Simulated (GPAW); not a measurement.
**How TiB absorbs and reflects light**

Aim: the dielectric function of TiB, and the optical constants that follow from it. The cell comes from an older database entry, whose edges can differ from later determinations, mostly by under a per cent.

Calculated with GPAW 26.7.0; DFT, PBE, plane-wave PAW (GPAW data sets), scalar-relativistic, RPA, optical limit.

This is a report of a sequence of runs, with most program output left out.

The database entry behind the starting cell is an old determination (1949), so it need not match the best structure at ambient conditions.

### 1. Starting point

It takes space group F-43m (No. 216, cubic). Conventional cell: a = 4.202 Å, b = 4.202 Å, c = 4.202 Å, α = 90.00°, β = 90.00°, γ = 90.00°. Nearest to Ti lie 4 B at 1.82 Å. B has 4 Ti at 1.82 Å nearest. Farther neighbours are not listed.

### 2. Ground state

The self-consistent density comes first; it also tells whether there is a gap, which decides the occupations and the need for a Drude term.

This step: DFT, PBE, plane-wave PAW (GPAW data sets), scalar-relativistic, ground state (GPAW 26.7.0).

gs.py reads:

```python
from ase import Atoms
from ase.dft.bandgap import bandgap
from gpaw import GPAW, PW, FermiDirac

atoms = Atoms(['Ti', 'B'],
              cell=[[0.00000000, 2.10100000, 2.10100000],
                    [2.10100000, 0.00000000, 2.10100000],
                    [2.10100000, 2.10100000, 0.00000000]],
              scaled_positions=[[0.75000000, 0.75000000, 0.75000000],
                                [0.00000000, 0.00000000, 0.00000000]],
              pbc=[True, True, True])
atoms.calc = GPAW(mode=PW(400), xc='PBE', kpts={'size': (9, 9, 9), 'gamma': True},
                  occupations=FermiDirac(0.05), maxiter=150, txt='gs.txt')
print('energy (eV)', atoms.get_potential_energy())
print('Fermi level (eV)', atoms.calc.get_fermi_level())
print('valence electrons', atoms.calc.get_number_of_electrons())
print('gap (eV)', bandgap(atoms.calc, output=None)[0])
print('direct gap (eV)', bandgap(atoms.calc, direct=True, output=None)[0])
atoms.calc.write('gs.gpw')
```

Command:

```bash
$ OMP_NUM_THREADS=1 python gs.py
```

Elapsed: 4.2 s, on 1 thread of Arm Neoverse V2, shared host; peak memory 0.13 GiB.

Read-outs, printed or worked out from the files:

| Item | Value |
| --- | --- |
| energy | -8.723 eV |
| Fermi energy | 10.55 eV |
| electrons | 15 |

There are states at the Fermi level within the smearing, so the occupations stay smeared and the carriers get a Drude term.

### 3. Bands for the response

The response needs many more empty bands than the density does.

This step: DFT, PBE, plane-wave PAW (GPAW data sets), scalar-relativistic, bands at fixed density (GPAW 26.7.0).

nscf.py reads:

```python
from ase.dft.bandgap import bandgap
from gpaw import GPAW, FermiDirac

calc = GPAW('gs.gpw').fixed_density(kpts={'size': (24, 24, 24), 'gamma': True}, nbands=28, convergence={'bands': 22},
                                    occupations=FermiDirac(0.05), txt='nscf.txt')
print('gap (eV)', bandgap(calc, output=None)[0])
print('direct gap (eV)', bandgap(calc, direct=True, output=None)[0])
calc.write('full.gpw', mode='all')
```

Command:

```bash
$ OMP_NUM_THREADS=1 python nscf.py
```

The job ended after 45 s (1 thread; peak memory 0.24 GiB).

### 4. Dielectric function, RPA

Local fields let the induced charge screen the field inside the cell, which as a rule lowers ε, most along directions where the density is uneven.

This step: DFT, PBE, plane-wave PAW (GPAW data sets), scalar-relativistic, RPA, optical limit (GPAW 26.7.0).

df.py reads:

```python
from gpaw.response.df import DielectricFunction

df = DielectricFunction('full.gpw', frequencies={'type': 'nonlinear', 'domega0': 0.03, 'omega2': 8},
                        ecut=50,
                        eta=0.1,
                        nbands=22,
                        rate=0.2,
                        txt='df.txt')
for direction in ['x']:
    df.get_dielectric_function(xc='RPA', direction=direction, filename=f'df_{direction}.csv')
```

Command:

```bash
$ OMP_NUM_THREADS=1 python df.py
```

It took 11 s on 1 thread; peak memory 0.24 GiB.

This step gave:

- main peak of the optical conductivity above 1 eV, first axis: 6.130 eV

Some rows of df_x.csv (energy; Re and Im without local fields; Re and Im with them):

```text
0.000000, 1105.652545, -0.000000, 1104.928359, -0.000000
0.555532, -55.462749, 91.035219, -55.941349, 91.028954
1.143969, -23.849660, 34.866333, -24.221734, 34.575889
1.768324, -8.226323, 16.711699, -8.465900, 16.558184
2.431988, -0.075406, 10.490124, -0.587837, 10.274056
3.138794, 1.516042, 12.677318, 1.174529, 11.945004
3.893091, 0.956225, 9.340022, 0.783913, 8.758243
4.699832, 3.344496, 10.346825, 3.096649, 8.908602
5.564682, -1.862841, 9.460264, -0.433597, 9.663225
6.494155, -2.164358, 5.721425, -2.609444, 6.593957
7.495775, -2.552421, 3.934381, -2.726136, 4.061117
8.578281, -1.746593, 4.927047, -1.816075, 5.137022
9.751884, -1.686154, 2.690699, -1.869904, 2.775174
11.028587, -0.824632, 2.162451, -1.042439, 2.268347
12.422601, -0.269072, 1.245973, -0.534524, 1.192518
13.950874, 0.951301, 3.017448, 0.805571, 2.549843
15.633783, -1.230263, 2.158596, -1.128653, 2.101629
17.496047, -0.452202, 0.906724, -0.487792, 0.856291
19.567954, 0.136787, 0.526091, 0.102215, 0.478422
```

The Im ε, E ∥ x has structure finer than the step of the table below, so its rows give means over 0.5 eV, whole bins alone (the curve runs from 0.619 to 19.9 eV). Peaks (eV: height): 3.26: 12.2, 4.93: 10.9, 8.39: 5.52, 14.22: 2.93.

The Im ε, E ∥ x by photon energy; means over each step:

```tsv
photon energy (eV)	Im ε, E ∥ x
1.0	49.3
1.5	21.9
2.0	13.7
2.5	10.7
3.0	11.3
3.5	10.2
4.0	8.55
4.5	8.46
5.0	10.4
5.5	9.74
6.0	9.05
6.5	7.07
7.0	6.26
7.5	4.05
8.0	3.91
8.5	5.21
9.0	4.11
9.5	3.25
10.0	2.68
10.5	2.36
11.0	2.19
11.5	1.87
12.0	1.42
12.5	1.21
13.0	1.08
13.5	1.43
14.0	2.60
14.5	2.35
15.0	2.12
15.5	2.24
16.0	1.43
16.5	1.11
17.0	1.09
17.5	0.881
18.0	0.758
18.5	0.748
19.0	0.631
19.5	0.503
```

Table of Re ε, E ∥ x by photon energy:

```tsv
photon energy (eV)	Re ε, E ∥ x
1	-28.0
2	-6.54
3	1.57
4	0.680
5	0.910
6	-1.31
7	-2.96
8	-0.682
9	-2.17
10	-1.60
11	-1.02
12	-0.897
13	-0.00235
14	0.697
15	-0.219
16	-0.979
17	-0.475
18	-0.218
19	-0.127
```

The reflectivity at normal incidence, E ∥ x by photon energy; read off at these points:

```tsv
photon energy (eV)	reflectivity at normal incidence, E ∥ x (%)
1.00	76.8
1.50	68.5
2.00	59.1
2.50	43.4
3.00	41.8
3.50	43.4
4.00	38.5
4.50	35.2
5.00	41.7
5.50	42.3
6.00	43.7
6.50	45.8
7.00	47.6
7.15	50.5
7.50	47.7
8.00	31.7
8.50	39.5
9.00	43.5
9.50	45.5
10.00	40.7
10.50	41.5
11.00	34.2
11.50	39.5
11.63	39.8
12.00	36.7
12.50	27.4
13.00	17.2
13.50	7.81
14.00	17.7
14.50	25.4
15.00	23.2
15.50	31.4
15.93	39.5
16.00	38.8
16.50	35.5
17.00	29.2
17.50	33.1
18.00	25.4
18.50	23.8
19.00	23.5
19.50	17.2
```

The Im ε, E ∥ x has structure finer than the step of the table below, so its rows give means over 1 eV, whole bins alone (the curve runs from 0.619 to 19.9 eV). Peaks (eV: height): without local fields 3.3: 12.9, 4.9: 12.8, 8.3: 5.34, 14.1: 3.33; with local fields 3.3: 12.2, 4.9: 10.9, 8.4: 5.52, 14.2: 2.93.

Table of Im ε, E ∥ x by photon energy; means over each step:

```tsv
photon energy (eV)	without local fields	with local fields
2	14.3	14.1
3	11.7	11.2
4	9.31	8.70
5	10.9	9.81
6	7.98	8.81
7	5.59	5.92
8	4.09	4.20
9	4.02	4.19
10	2.62	2.71
11	2.05	2.15
12	1.47	1.45
13	1.23	1.12
14	2.71	2.36
15	2.39	2.20
16	1.58	1.54
17	1.09	1.04
18	0.837	0.775
19	0.694	0.630
```

The loss function −Im 1/ε at q → 0, E ∥ x has structure finer than the step of the table below, so its rows give means over 0.5 eV, whole bins alone (the curve runs from 0.619 to 19.9 eV). Peaks (eV: height): 13.17: 0.935, 19.57: 2.00.

Loss function −Im 1/ε at q → 0, E ∥ x against energy loss; means over each step:

energy loss (eV), loss function −Im 1/ε at q → 0, E ∥ x and a bar:
```
      1.0       0.02 
      1.5       0.03 
      2.0       0.06 #
      2.5       0.09 #
      3.0       0.09 #
      3.5       0.10 #
      4.0       0.12 ##
      4.5       0.11 ##
      5.0       0.09 #
      5.5       0.10 #
      6.0       0.11 #
      6.5       0.13 ##
      7.0       0.13 ##
      7.5       0.18 ###
      8.0       0.25 ####
      8.5       0.18 ###
      9.0       0.19 ###
      9.5       0.22 ###
     10.0       0.27 ####
     10.5       0.30 #####
     11.0       0.36 ######
     11.5       0.37 ######
     12.0       0.51 ########
     12.5       0.72 ###########
     13.0       0.90 ##############
     13.5       0.55 #########
     14.0       0.36 #####
     14.5       0.42 ######
     15.0       0.46 #######
     15.5       0.39 ######
     16.0       0.48 ########
     16.5       0.66 ##########
     17.0       0.76 ############
     17.5       0.88 ##############
     18.0       1.18 ###################
     18.5       1.26 ####################
     19.0       1.54 #########################
     19.5       1.88 ##############################
```

Optical constants at common wavelengths, from n + ik = √ε:

```tsv
wavelength (nm)	n	k	R (%)	1/α
1550	4.87	6.823	76.0	18 nm
1064	2.97	5.633	75.0	15 nm
633	2.14	3.364	59.6	15 nm
532	2.05	2.560	48.3	17 nm
450	2.34	2.220	41.8	16 nm
405	2.58	2.251	42.3	14 nm
365	2.24	2.391	44.7	12 nm
```

A polished face would reflect 51 % of daylight and look faintly orange (CIE x = 0.342, y = 0.346 under D65).

### 5. Summary of results

| Item | Value |
| --- | --- |
| main peak of the optical conductivity above 1 eV, first axis | 6.13 eV |

**Reading.** At this level (PBE, RPA) TiB is a metal; it reflects 51 % at 550 nm. A polished face would reflect 51 % of daylight and look faintly orange (CIE x = 0.342, y = 0.346 under D65). The carriers' damping of 0.2 eV is typed, not computed; it shapes the response at the lowest energies. The sum runs over mesh points, so small or evenly spaced maxima can still be ripples of the mesh. In this version of GPAW the matrix elements of the optical limit are incomplete, which can lower ε − 1 by up to a tenth where first-row anions or d states rule, and shift it by more in d metals. GPAW's carrier term has the form −ωp²/(ω + i·rate)², which damps like twice the rate and fails at low energy, so the curves leave the lowest energies out.

[Machine, clock and banner lines and Python warnings are left out of the logs.]

[Logs are printed without paths, hosts, clocks, repeated set-up lines and the standing remarks that a program may print on its own settings, such as how far it seeks lower states.]

[Hosts, paths, dates, database ids (printed as entryN), source tags and the programs' standing remarks are cut or masked in the printed files.]
